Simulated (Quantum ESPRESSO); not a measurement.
# AgI: band edges, effective masses and transport, part 3 of 4

Aim: where do the bands of AgI have their extrema, how heavy are electrons and holes, and what Seebeck coefficient follows?

Quantum ESPRESSO 7.5; DFT PBE, scalar-relativistic, plane waves, PseudoDojo norm-conserving pseudopotentials, table sr-pbe-0.4.1-standard.

So far, gap on the ground-state mesh (eV): step 2 (a first look on a coarse mesh) 1.34; step 3 (ground state) 1.34.

The database entry behind the starting cell differs from later determinations by our own check (about 0.3 % short), so it need not match the best structure at ambient conditions.

## 4. Bands over the whole zone

Transport needs the bands over the whole zone. They are solved at fixed density on 18×18×18 points, with empty bands.

Input file nscf.in:

```
&control
  verbosity = 'high'
   calculation = 'nscf'
   prefix = 'x'
   outdir = './tmp'
   pseudo_dir = './pseudo'
/
&system
  nbnd = 21
   ibrav = 0
   nat = 2
   ntyp = 2
   ecutwfc = 82.0
   occupations = 'fixed'
/
&electrons
  diago_full_acc = .true.
  diago_thr_init = 1.0d-9
   conv_thr = 1.0d-12
   mixing_beta = 0.7
   electron_maxstep = 100
/
ATOMIC_SPECIES
 Ag    107.8682  Ag.upf
 I     126.9045  I.upf
CELL_PARAMETERS angstrom
     0.000000000    3.236500000    3.236500000
     3.236500000    0.000000000    3.236500000
     3.236500000    3.236500000    0.000000000
ATOMIC_POSITIONS crystal
 Ag     0.000000000   0.000000000   0.000000000
 I      0.750000000   0.750000000   0.750000000
K_POINTS automatic
 18 18 18 0 0 0
```

On the command line:

```console
$ OMP_NUM_THREADS=1 mpirun -n 4 pw.x -nk 4 -in nscf.in > nscf.out
```

The log of the run:

```text
[banner, memory and clock lines left out]
Program PWSCF v.7.5

     Atomic positions and unit cell read from directory:
     ./tmp/x.save/

     Message from routine setup:
     using ibrav=0 with symmetry is DISCOURAGED, use correct ibrav instead

     G-vector sticks info

     bravais-lattice index     =            0
     lattice parameter (alat)  =       8.6495  a.u.
     unit-cell volume          =     457.5657 (a.u.)^3
     number of atoms/cell      =            2
     number of atomic types    =            2
     number of electrons       =        26.00
     number of Kohn-Sham states=           21
     kinetic-energy cutoff     =      82.0000  Ry
     charge density cutoff     =     328.0000  Ry
     Exchange-correlation= PBE
                           (   1   4   3   4   0   0   0)

     celldm(1)=   8.649470  celldm(2)=   0.000000  celldm(3)=   0.000000
     celldm(4)=   0.000000  celldm(5)=   0.000000  celldm(6)=   0.000000

     crystal axes: (cart. coord. in units of alat)
               a(1) = (   0.000000   0.707107   0.707107 )
               a(2) = (   0.707107   0.000000   0.707107 )
               a(3) = (   0.707107   0.707107   0.000000 )

     reciprocal axes: (cart. coord. in units 2 pi/alat)
               b(1) = ( -0.707107  0.707107  0.707107 )
               b(2) = (  0.707107 -0.707107  0.707107 )
               b(3) = (  0.707107  0.707107 -0.707107 )

     PseudoPot. # 1 for Ag read from file:
     ./pseudo/Ag.upf
     Pseudo is Norm-conserving + core correction, Zval = 19.0
     Using radial grid of 1538 points,  6 beta functions with:
                l(1) =   0
                l(2) =   0
                l(3) =   1
                l(4) =   1
                l(5) =   2
                l(6) =   2

     PseudoPot. # 2 for I  read from file:
     ./pseudo/I.upf
     Pseudo is Norm-conserving + core correction, Zval =  7.0
     Using radial grid of 1196 points,  6 beta functions with:
                l(1) =   0
                l(2) =   0
                l(3) =   1
                l(4) =   1
                l(5) =   2
                l(6) =   2

     atomic species   valence    mass     pseudopotential
     Ag               19.00   107.86820     Ag( 1.00)
     I                 7.00   126.90450     I ( 1.00)

     24 Sym. Ops. (no inversion) found

   Cartesian axes

     site n.     atom                  positions (alat units)
         1        Ag     tau(   1) = (   0.0000000   0.0000000   0.0000000  )
         2        I      tau(   2) = (   1.0606602   1.0606602   1.0606602  )

   Crystallographic axes

     site n.     atom                  positions (cryst. coord.)
         1        Ag     tau(   1) = (  0.0000000  0.0000000  0.0000000  )
         2        I      tau(   2) = (  0.7500000  0.7500000  0.7500000  )

     number of k points=   195
                       cart. coord. in units 2pi/alat
        k(    1) = (   0.0000000   0.0000000   0.0000000), wk =   0.0003429
        k(    2) = (   0.0392837   0.0392837  -0.0392837), wk =   0.0027435
        k(    3) = (   0.0785674   0.0785674  -0.0785674), wk =   0.0027435
        k(    4) = (   0.1178511   0.1178511  -0.1178511), wk =   0.0027435
        k(    5) = (   0.1571348   0.1571348  -0.1571348), wk =   0.0027435
        k(    6) = (   0.1964186   0.1964186  -0.1964186), wk =   0.0027435
        [...]

                       cryst. coord.
        k(    1) = (   0.0000000   0.0000000   0.0000000), wk =   0.0003429
        k(    2) = (  -0.0000000  -0.0000000   0.0555556), wk =   0.0027435
        k(    3) = (  -0.0000000  -0.0000000   0.1111111), wk =   0.0027435
        k(    4) = (   0.0000000   0.0000000   0.1666667), wk =   0.0027435
        k(    5) = (  -0.0000000  -0.0000000   0.2222222), wk =   0.0027435
        k(    6) = (  -0.0000000  -0.0000000   0.2777778), wk =   0.0027435
        [...]

     Dense  grid:    45863 G-vectors     FFT dimensions: (  50,  50,  50)

     Dynamical RAM for                 wfc:       1.84 MB

     Dynamical RAM for     wfc (w. buffer):       1.84 MB

     Dynamical RAM for           str. fact:       1.40 MB

     Dynamical RAM for           local pot:       0.00 MB

     Dynamical RAM for          nlocal pot:       3.15 MB

     Dynamical RAM for                qrad:       2.91 MB

     Dynamical RAM for          rho,v,vnew:       4.96 MB

     Dynamical RAM for           G-vectors:       2.97 MB

     Dynamical RAM for          h,s,v(r/c):       0.08 MB

     Dynamical RAM for          <psi|beta>:       0.01 MB

     Dynamical RAM for                 psi:       3.68 MB

     Dynamical RAM for                hpsi:       3.68 MB

     Dynamical RAM for      wfcinit/wfcrot:       3.69 MB

     The potential is recalculated from file :
     ./tmp/x.save/charge-density

     Starting wfcs are   14 randomized atomic wfcs +    7 random wfcs

     Band Structure Calculation
     Davidson diagonalization with overlap

     Computing kpt #:     1  of    49 on this pool

     Computing kpt #:     2  of    49 on this pool

     Computing kpt #:     3  of    49 on this pool

     Computing kpt #:     4  of    49 on this pool

     Computing kpt #:     5  of    49 on this pool

     Computing kpt #:     6  of    49 on this pool

     Computing kpt #:     7  of    49 on this pool

     Computing kpt #:     8  of    49 on this pool

     Computing kpt #:     9  of    49 on this pool

     Computing kpt #:    10  of    49 on this pool

     Computing kpt #:    11  of    49 on this pool

     Computing kpt #:    12  of    49 on this pool

     Computing kpt #:    13  of    49 on this pool

     Computing kpt #:    14  of    49 on this pool

     Computing kpt #:    15  of    49 on this pool

     Computing kpt #:    16  of    49 on this pool

[...]
Computing kpt #:    42  of    49 on this pool

     Computing kpt #:    43  of    49 on this pool

     Computing kpt #:    44  of    49 on this pool

     Computing kpt #:    45  of    49 on this pool

     Computing kpt #:    46  of    49 on this pool

     Computing kpt #:    47  of    49 on this pool

     Computing kpt #:    48  of    49 on this pool

     Computing kpt #:    49  of    49 on this pool

     ethr =  1.00E-09,  avg # of iterations = 25.2

     End of band structure calculation

          k = 0.0000 0.0000 0.0000 (  5769 PWs)   bands (ev):

   -84.8491 -48.3596 -48.3596 -48.3596  -7.0990   1.5016   1.5016   1.5016
     2.6724   2.6724   5.7759   5.7759   5.7759   7.1148  11.5335  11.5335
    11.5335  14.8432  15.9396  15.9396  16.9843

          k = 0.0393 0.0393-0.0393 (  5769 PWs)   bands (ev):

   -84.8491 -48.3596 -48.3596 -48.3596  -7.0905   1.4962   1.5073   1.5073
     2.6715   2.6715   5.5917   5.7525   5.7525   7.2877  11.4711  11.5721
    11.5721  15.0161  15.7296  15.7296  16.8481

          k = 0.0786 0.0786-0.0786 (  5766 PWs)   bands (ev):

   -84.8491 -48.3597 -48.3596 -48.3596  -7.0658   1.4821   1.5236   1.5236
     2.6694   2.6694   5.1948   5.6860   5.6860   7.6431  11.3486  11.6773
    11.6773  15.3982  15.3982  15.4071  16.6474

          k = 0.1179 0.1179-0.1179 (  5769 PWs)   bands (ev):

   -84.8491 -48.3597 -48.3596 -48.3596  -7.0275   1.4650   1.5484   1.5484
     2.6677   2.6677   4.7366   5.5861   5.5861   8.0054  11.2875  11.8185
    11.8185  15.1558  15.1558  15.5765  16.8812

     [... levels at further points cut ...]
          k =-0.7071 0.3143-0.0000 (  5728 PWs)   bands (ev):

   -84.8491 -48.3600 -48.3598 -48.3598  -6.7008   1.5382   1.7948   2.0108
     2.6160   2.9048   2.9914   3.6068   4.1182  10.5234  10.8763  12.3539
    12.9158  15.8777  17.5653  17.6056  17.6947

     highest occupied, lowest unoccupied level (ev):     5.7759    7.1148

     XML data file, pseudopotentials, collected wavefunctions
```

The job ended after 45 s (4 MPI ranks of Arm Neoverse V2, shared host; peak memory 0.08 GiB).

This step gave:

* gap on the band mesh: 1.339 eV

## 5. Effective masses

The curvature is taken from levels at small steps around each extremum, in 13 directions and at two step lengths.

bands.in, as its differences from nscf.in of step 4:

```diff
@@ -2,3 +2,3 @@
   verbosity = 'high'
-   calculation = 'nscf'
+   calculation = 'bands'
    prefix = 'x'
@@ -32,3 +32,12 @@
  I      0.750000000   0.750000000   0.750000000
-K_POINTS automatic
- 18 18 18 0 0 0
+K_POINTS crystal
+ 106
+   0.000000000  0.000000000  0.000000000 1
+   0.000000000  0.004120840  0.004120840 1
+   0.004120840  0.000000000  0.004120840 1
+   0.004120840  0.004120840  0.000000000 1
+   0.002913874  0.002913874  0.005827748 1
+  -0.002913874  0.002913874  0.000000000 1
+   0.002913874  0.005827748  0.002913874 1
+  -0.002913874  0.000000000  0.002913874 1
+      [... 98 more points cut here ...]
```

On the command line:

```console
$ OMP_NUM_THREADS=1 mpirun -n 4 pw.x -nk 4 -in bands.in > bands.out
```

The log of the run:

```text
[banner, memory and clock lines left out]
Program PWSCF v.7.5

     Atomic positions and unit cell read from directory:
     ./tmp/x.save/

     Message from routine setup:
     using ibrav=0 with symmetry is DISCOURAGED, use correct ibrav instead

     G-vector sticks info

     bravais-lattice index     =            0
     lattice parameter (alat)  =       8.6495  a.u.
     unit-cell volume          =     457.5657 (a.u.)^3
     number of atoms/cell      =            2
     number of atomic types    =            2
     number of electrons       =        26.00
     number of Kohn-Sham states=           21
     kinetic-energy cutoff     =      82.0000  Ry
     charge density cutoff     =     328.0000  Ry
     Exchange-correlation= PBE
                           (   1   4   3   4   0   0   0)

     celldm(1)=   8.649470  celldm(2)=   0.000000  celldm(3)=   0.000000
     celldm(4)=   0.000000  celldm(5)=   0.000000  celldm(6)=   0.000000

     crystal axes: (cart. coord. in units of alat)
               a(1) = (   0.000000   0.707107   0.707107 )
               a(2) = (   0.707107   0.000000   0.707107 )
               a(3) = (   0.707107   0.707107   0.000000 )

     reciprocal axes: (cart. coord. in units 2 pi/alat)
               b(1) = ( -0.707107  0.707107  0.707107 )
               b(2) = (  0.707107 -0.707107  0.707107 )
               b(3) = (  0.707107  0.707107 -0.707107 )

     PseudoPot. # 1 for Ag read from file:
     ./pseudo/Ag.upf
     Pseudo is Norm-conserving + core correction, Zval = 19.0
     Using radial grid of 1538 points,  6 beta functions with:
                l(1) =   0
                l(2) =   0
                l(3) =   1
                l(4) =   1
                l(5) =   2
                l(6) =   2

     PseudoPot. # 2 for I  read from file:
     ./pseudo/I.upf
     Pseudo is Norm-conserving + core correction, Zval =  7.0
     Using radial grid of 1196 points,  6 beta functions with:
                l(1) =   0
                l(2) =   0
                l(3) =   1
                l(4) =   1
                l(5) =   2
                l(6) =   2

     atomic species   valence    mass     pseudopotential
     Ag               19.00   107.86820     Ag( 1.00)
     I                 7.00   126.90450     I ( 1.00)

     24 Sym. Ops. (no inversion) found

   Cartesian axes

     site n.     atom                  positions (alat units)
         1        Ag     tau(   1) = (   0.0000000   0.0000000   0.0000000  )
         2        I      tau(   2) = (   1.0606602   1.0606602   1.0606602  )

   Crystallographic axes

     site n.     atom                  positions (cryst. coord.)
         1        Ag     tau(   1) = (  0.0000000  0.0000000  0.0000000  )
         2        I      tau(   2) = (  0.7500000  0.7500000  0.7500000  )

     number of k points=   106
                       cart. coord. in units 2pi/alat
        k(    1) = (   0.0000000   0.0000000   0.0000000), wk =   0.0188679
        k(    2) = (   0.0058277  -0.0000000   0.0000000), wk =   0.0188679
        k(    3) = (  -0.0000000   0.0058277   0.0000000), wk =   0.0188679
        k(    4) = (   0.0000000  -0.0000000   0.0058277), wk =   0.0188679
        k(    5) = (   0.0041208   0.0041208  -0.0000000), wk =   0.0188679
        k(    6) = (   0.0041208  -0.0041208  -0.0000000), wk =   0.0188679
        [...]

                       cryst. coord.
        k(    1) = (   0.0000000   0.0000000   0.0000000), wk =   0.0188679
        k(    2) = (   0.0000000   0.0041208   0.0041208), wk =   0.0188679
        k(    3) = (   0.0041208   0.0000000   0.0041208), wk =   0.0188679
        k(    4) = (   0.0041208   0.0041208   0.0000000), wk =   0.0188679
        k(    5) = (   0.0029139   0.0029139   0.0058277), wk =   0.0188679
        k(    6) = (  -0.0029139   0.0029139  -0.0000000), wk =   0.0188679
        [...]

     Dense  grid:    45863 G-vectors     FFT dimensions: (  50,  50,  50)

     Dynamical RAM for                 wfc:       1.84 MB

     Dynamical RAM for     wfc (w. buffer):       1.84 MB

     Dynamical RAM for           str. fact:       1.40 MB

     Dynamical RAM for           local pot:       0.00 MB

     Dynamical RAM for          nlocal pot:       3.15 MB

     Dynamical RAM for                qrad:       2.91 MB

     Dynamical RAM for          rho,v,vnew:       4.96 MB

     Dynamical RAM for           G-vectors:       2.97 MB

     Dynamical RAM for          h,s,v(r/c):       0.08 MB

     Dynamical RAM for          <psi|beta>:       0.01 MB

     Dynamical RAM for                 psi:       3.68 MB

     Dynamical RAM for                hpsi:       3.68 MB

     Dynamical RAM for      wfcinit/wfcrot:       3.69 MB

     The potential is recalculated from file :
     ./tmp/x.save/charge-density

     Starting wfcs are   14 randomized atomic wfcs +    7 random wfcs

     Band Structure Calculation
     Davidson diagonalization with overlap

     Computing kpt #:     1  of    27 on this pool

     Computing kpt #:     2  of    27 on this pool

     Computing kpt #:     3  of    27 on this pool

     Computing kpt #:     4  of    27 on this pool

     Computing kpt #:     5  of    27 on this pool

     Computing kpt #:     6  of    27 on this pool

     Computing kpt #:     7  of    27 on this pool

     Computing kpt #:     8  of    27 on this pool

     Computing kpt #:     9  of    27 on this pool

     Computing kpt #:    10  of    27 on this pool

     Computing kpt #:    11  of    27 on this pool

     Computing kpt #:    12  of    27 on this pool

     Computing kpt #:    13  of    27 on this pool

     Computing kpt #:    14  of    27 on this pool

     Computing kpt #:    15  of    27 on this pool

     Computing kpt #:    16  of    27 on this pool

[...]
Computing kpt #:    20  of    27 on this pool

     Computing kpt #:    21  of    27 on this pool

     Computing kpt #:    22  of    27 on this pool

     Computing kpt #:    23  of    27 on this pool

     Computing kpt #:    24  of    27 on this pool

     Computing kpt #:    25  of    27 on this pool

     Computing kpt #:    26  of    27 on this pool

     Computing kpt #:    27  of    27 on this pool

     ethr =  1.00E-09,  avg # of iterations = 35.9

     End of band structure calculation

          k = 0.0000 0.0000 0.0000 (  5769 PWs)   bands (ev):

   -84.8491 -48.3596 -48.3596 -48.3596  -7.0990   1.5016   1.5016   1.5016
     2.6724   2.6724   5.7759   5.7759   5.7759   7.1148  11.5335  11.5335
    11.5335  14.8432  15.9396  15.9396  16.9843

          k = 0.0058-0.0000 0.0000 (  5769 PWs)   bands (ev):

   -84.8491 -48.3596 -48.3596 -48.3596  -7.0990   1.5016   1.5017   1.5017
     2.6724   2.6724   5.7747   5.7755   5.7755   7.1163  11.5326  11.5340
    11.5340  14.8445  15.9355  15.9397  16.9848

          k =-0.0000 0.0058 0.0000 (  5769 PWs)   bands (ev):

   -84.8491 -48.3596 -48.3596 -48.3596  -7.0990   1.5016   1.5017   1.5017
     2.6724   2.6724   5.7747   5.7755   5.7755   7.1163  11.5326  11.5340
    11.5340  14.8445  15.9355  15.9397  16.9848

          k = 0.0000-0.0000 0.0058 (  5769 PWs)   bands (ev):

   -84.8491 -48.3596 -48.3596 -48.3596  -7.0990   1.5016   1.5017   1.5017
     2.6724   2.6724   5.7747   5.7755   5.7755   7.1163  11.5326  11.5340
    11.5340  14.8445  15.9355  15.9397  16.9848

     [... levels at further points cut ...]
          k = 0.0126-0.0126-0.0126 (  5769 PWs)   bands (ev):

   -84.8491 -48.3596 -48.3596 -48.3596  -7.0981   1.5011   1.5022   1.5022
     2.6723   2.6723   5.7546   5.7734   5.7734   7.1350  11.5265  11.5376
    11.5376  14.8620  15.9121  15.9121  16.9681

     XML data file, pseudopotentials, collected wavefunctions
```

Elapsed: 24 s, on 4 MPI ranks; peak memory 0.08 GiB; 96 s of CPU time.

Numbers from this step:

| Quantity | Value |
| --- | --- |
| gap | 1.339 eV |
| least direct gap at the extrema | 1.339 eV |

Principal masses from central differences at 0.008 and 0.03 1/Å; none where several bands meet, where no mass tensor could be fitted or where the gap at the point is too small for a parabola; 0.04 and 0.08 1/Å away from Γ, extrapolated to zero step, since the plane-wave count jumps with k. Band extrema:

| band | point | k1 | k2 | k3 | valleys in the zone | degeneracy | E - E_VBM (eV) | direct gap there (eV) | m1 (m_e) | m2 (m_e) | m3 (m_e) | DOS mass of one valley (m_e) | conductivity mass (m_e) | non-parabolicity (1/eV) |
| --- | --- | --- | --- | --- | --- | --- | --- | --- | --- | --- | --- | --- | --- | --- |
| conduction | Γ | 0 | 0 | 0 | 1 | 1 | 1.339 | 1.339 | 0.167 | 0.167 | 0.167 | 0.167 | 0.167 | - |
| valence | Γ | 0 | 0 | 0 | 1 | 3 | 0 | 1.339 | - | - | - | - | - | - |

Cartesian directions of the cell. Directional masses, by row:

| band | point | branch from the edge | offset from the edge (eV) | m along 100 (m_e) | m along 010 (m_e) | m along 001 (m_e) | m along 110 (m_e) | m along 101 (m_e) | m along 011 (m_e) | m along 111 (m_e) |
| --- | --- | --- | --- | --- | --- | --- | --- | --- | --- | --- |
| conduction | Γ | 1 | 0 | 0.167 | 0.167 | 0.167 | 0.167 | 0.167 | 0.167 | 0.167 |
| valence | Γ | 1 | 0 | 0.706 | 0.706 | 0.706 | 2.78 | 2.78 | 2.78 | 1.4 |
| valence | Γ | 2 | 0 | 0.706 | 0.706 | 0.706 | 0.705 | 0.705 | 0.705 | 1.4 |
| valence | Γ | 3 | 0 | 0.205 | 0.205 | 0.205 | 0.168 | 0.168 | 0.168 | 0.159 |

Band alignment, in eV, zero at the valence-band maximum:

|  | energy (eV) |
| --- | --- |
| conduction Γ | 1.34 |
| valence Γ | 0.00 |
| valence Γ | 0.00 |
| valence Γ | 0.00 |

The refined gap is 1.339 eV, within a few meV of the value on the ground-state mesh. The valence top is threefold here, which spin–orbit coupling would split.

(Part 3 of 4 ends here.)

[Launcher and loader lines and one remark on files are left out of these logs.]

[Logs are printed without paths, hosts, clocks, repeated set-up lines and the standing remarks that a program may print on its own settings, such as how far it seeks lower states.]

[Hosts, paths, dates, database ids (printed as entryN), source tags and the programs' standing remarks are cut or masked in the printed files.]
